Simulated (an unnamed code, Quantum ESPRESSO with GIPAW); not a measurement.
# 19F and 13C NMR of RbSrCO3F, calculated, part 2 of 2

The task is to compute the NMR parameters of RbSrCO3F site by site.

Quantum ESPRESSO with GIPAW; PBEsol.

So far. Step 3 (Magnetic response): An axis of order three or more runs through Sr, Rb, F and C, so two principal values coincide and the skew is ±1. In this run the largest span is that of F (site symmetry -6m2), with principal values 128.3, 128.3 and 366.9 ppm. On O the middle shielded direction lies along its short bond to C.

## Step 4: Electric field gradients

Level of this step: DFT, PBEsol, plane-wave PAW, default files, scalar-relativistic, field gradients (unnamed code).

17O, 87Rb and 87Sr have a quadrupole moment, which couples to the field gradient and broadens the lines. The gradient is a property of the ground-state density and needs no response; it is taken from a second code that counts the whole PAW charge. C_Q = eQV_zz/h, with Q = -0.02558 barn for 17O, 0.1335 barn for 87Rb, 0.305 barn for 87Sr.

This step: DFT, PBEsol, plane-wave PAW, default files (PAW set soft_2), scalar-relativistic, field gradients (unnamed code), on the same atoms.

input.yaml reads:

```yaml
crystal:
  lattice:
    - [5.3, 0.0, 0.0]
    - [-2.65, 4.5899346401, 0.0]
    - [0.0, 0.0, 4.79]
  atoms:
    - { symbol: Sr, position: [0.33333333, 0.66666667, 0.5] }
    - { symbol: Rb, position: [0.0, 0.0, 0.0] }
    - { symbol: F, position: [0.33333333, 0.66666667, 0.0] }
    - { symbol: O, position: [0.384120473, 0.1920602415, 0.5] }
    - { symbol: O, position: [0.8079397585, 0.1920602415, 0.5] }
    - { symbol: O, position: [0.8079397585, 0.615879527, 0.5] }
    - { symbol: C, position: [0.66666667, 0.33333333, 0.5] }
kpoints:
  mp_grid: { grid: [4, 4, 4] }
scf:
  occupations: { method: fixed }
hamiltonian:
  xc: pbesol
  pseudopotentials: { kind: paw, frozen_core: stored }
output:
  forces: false
  stress: false
  efg: { quadrupole_moments_barn: { Sr: 0.305, Rb: 0.1335, O: -0.02558 } }
```

Run with:

```
dft run input.yaml --threads 4 --pin off --max-ram 8192MiB --backend cpu --events-out ev --progress --plain --runs-dir out
```

The log of the run:

```text
[... set-up, SCF cycles and energies left out ...]
--- PAW observables at the nuclei: V_zz in 10²¹ V/m², potentials from the cell's mean, atoms counted from 1 ---
  atom   1  Sr V_zz =    -1.597924   η = 0.0000   by run symmetry: allowed   C_q = -11.7845 MHz
  atom   2  Rb V_zz =    -4.308052   η = 0.0000   by run symmetry: allowed   C_q = -13.9065 MHz
  atom   3  F  V_zz =    +0.342614   η = 0.0000   by run symmetry: allowed
  atom   4  O  V_zz =   +10.923259   η = 0.8969   by run symmetry: allowed   C_q = -6.7563 MHz
  atom   5  O  V_zz =   +10.923259   η = 0.8969   by run symmetry: allowed   C_q = -6.7563 MHz
  atom   6  O  V_zz =   +10.923259   η = 0.8969   by run symmetry: allowed   C_q = -6.7563 MHz
  atom   7  C  V_zz =    +2.654142   η = 0.0000   by run symmetry: allowed
[the lines on potentials at the nuclei are left out]
```

Elapsed: 1.2 s, on 4 threads of Arm Neoverse V1, shared host; peak memory 0.36 GiB; 4 s of CPU time.

Among nuclei of half-integer spin the second-order effect is largest for 87Sr on Sr (spin 9/2, C_Q -11.78 MHz): at 9.4 T it moves the centre of gravity of the MAS line by -637 ppm from δ_iso, and by a quarter of that at twice the field, by δ_Q = −(3/40)(C_Q/ν0)²(1 + η²/3)[I(I+1) − 3/4]/[I²(2I−1)²] × 10⁶ ppm with ν0 = 17.4 MHz.

## Step 5: Sites, surroundings and shifts

Spectra are read against a reference compound, and shifts rise as shieldings fall. A slope other than one corrects for the functional's tendency to overstate or understate differences of shielding.

Shifts follow from reference lines fitted to measured solids with this functional and these files. 19F: δ = (90.6 − σ) / 1.258, zero at CFCl3, fitted to 14 measured values, from BaF2, BaLiF3, CdF2, InF3, K3YF6, KF, LiF, MgF2 and NaF and others, with a scatter of 7.1 ppm r.m.s. (CaF2, LaF3 and ScF3 fall off this line, as semilocal functionals put their cations' empty d or f shells too low, and are left out), on σ without the shape term; 13C: δ = (162.2 − σ), zero at TMS, fitted to 6 measured values, from C, KHCO3, Li2CO3, MgCO3, Na2CO3 and SiC, with a scatter of 0.77 ppm r.m.s., on σ without the shape term. Kinds of site that fitted badly were split off after the misses were seen, so the scatter is that of the points kept.

Covalently bonded atoms count as neighbours within 1.18 times the sum of their radii. Otherwise a cation's neighbours lie within 1.2 times its shortest bond (1.3 for large cations, each anion's radius taken off where they differ), and an anion's are the cations that count it.

```csv
site,atom no.,atoms in cell,surroundings,bonds (Å),δ_iso (ppm),C_Q (MHz),η_Q
Sr,1,1,SrF2O6,2.40 to 2.66,-,-11.78,0.00
Rb,2,1,RbF3O6,2.97 to 3.06,-,-13.91,0.00
F,3,1,bound to Sr2Rb3,2.40 to 3.06,-93.3,-,-
O,4,3,bound to CSr2Rb2,1.30 to 2.97,-,-6.76,0.90
C,7,1,CO3,1.297,174.5,-,-
```

Simulated spectrum: 19F MAS at 25 kHz, 23.5 T (941.8 MHz), lines broadened by 2 ppm; rigid lattice, with dipolar and J couplings left out. Lines over 1.5 % of the strongest (ppm: area): 12.9: 0.03, -13.6: 0.17, -40.2: 0.82, -66.7: 1.00, -93.3: 0.49, -119.8: 0.11, -146.4: 0.54, -172.9: 0.30, -199.4: 0.19, -226.0: 0.06, -252.5: 0.02. Spinning sidebands lie 26.5 ppm apart.

Simulated spectrum: 13C static powder, 20 T (214.2 MHz), lines broadened by 1.4 ppm; rigid lattice, with dipolar and J couplings left out.

δ (ppm), intensity and a bar:
```
    207.3       0.00 
    204.5       0.00 
    201.7       0.01 
    198.9       0.60 ##################
    198.1       1.00 ##############################
    196.4       0.57 #################
    193.6       0.38 ###########
    190.8       0.30 #########
    188.3       0.26 ########
    185.5       0.23 #######
    182.7       0.21 ######
    180.1       0.19 ######
    177.4       0.18 #####
    174.6       0.17 #####
    171.8       0.16 #####
    169.3       0.15 #####
    166.5       0.15 ####
    163.7       0.14 ####
    161.1       0.14 ####
    158.4       0.13 ####
    155.6       0.13 ####
    153.0       0.12 ####
    150.2       0.12 ####
    147.5       0.12 ###
    144.7       0.11 ###
    142.1       0.11 ###
    139.4       0.11 ###
    136.6       0.11 ###
    134.0       0.10 ###
    131.2       0.10 ###
    128.5       0.10 ###
    125.9       0.02 #
    123.1       0.00 
    120.4       0.00 
    117.8       0.00
```

Most prominent maxima (ppm: height): 198.1: 1.00.

## Step 6: What the settings change

Each row names what was changed: another mesh tests the sampling of the zone; another functional shows how far the paramagnetic term hangs on the exchange-correlation form.

Changes of σ_iso (ppm) against the run above (PBEsol, cutoffs 55 and 330 Ry, mesh 4×4×4).

```csv
run,f-sum miss,Sr,Rb,F,O,C
mesh 5×5×5,0.0043,+0.2,+0.2,+0.2,+0.1,-0.0
LDA,0.0083,-32.1,-26.7,-12.5,-9.2,-5.6
```

The largest move is -32.1 ppm, on Sr, from LDA.

## Step 7: Outcome

| Property | Result |
| --- | --- |
| 19F shift | -93.3 ppm |
| 13C shift | 174.5 ppm |
| 17O shielding without shape term | 39.6 ppm |
| 17O size of C_Q | 6.76 MHz |
| 87Rb shielding without shape term | 3130 ppm |
| 87Rb size of C_Q | 13.91 MHz |
| 87Sr shielding without shape term | 2896 ppm |
| 87Sr size of C_Q | 11.78 MHz |

In words: 19F has one site (bound to Sr2Rb3), with isotropic shift -93.3 ppm. 13C has one site (CO3), with isotropic shift 174.5 ppm. Going to mesh 5×5×5 changes no isotropic shielding by more than 0.18 ppm, so the main run is converged in that respect. A higher cutoff was not carried through on these files. The largest change with the functional is 32.1 ppm in absolute shielding; part of that drops out once each functional has its own reference line. The scalar-relativistic files are used with non-relativistic response operators, which weighs most on the heavy atoms' own shieldings. In PBE checks against another PAW code, field gradients made this way came out (cores as stored) 4 to 9 % larger on O (three silicas and corundum) and 6 % smaller on Al (corundum alone). This build of gipaw.x prints that it is not audited and that its numbers are no references by themselves. It also reports spline_ps as false although the input sets it; why was not traced. The field gradients use PAW files made for PBE. Without spin-orbit coupling, gradients at and beside the heavy atoms are unsure.

[Banner, clock, file and message-heading lines were taken out of the pw.x and gipaw.x logs.]

[Logs are printed without paths, hosts, clocks, repeated set-up lines and the standing remarks that a program may print on its own settings, such as how far it seeks lower states.]

[Hosts, paths, dates, database ids (printed as entryN), source tags and the programs' standing remarks are cut or masked in the printed files.]

[Where no reference line passes its bar on scatter, no shift is given, so a measured shift of this compound may stand uncompared.]

[This study's Quantum ESPRESSO runs used a patched development version (8.0dev).]
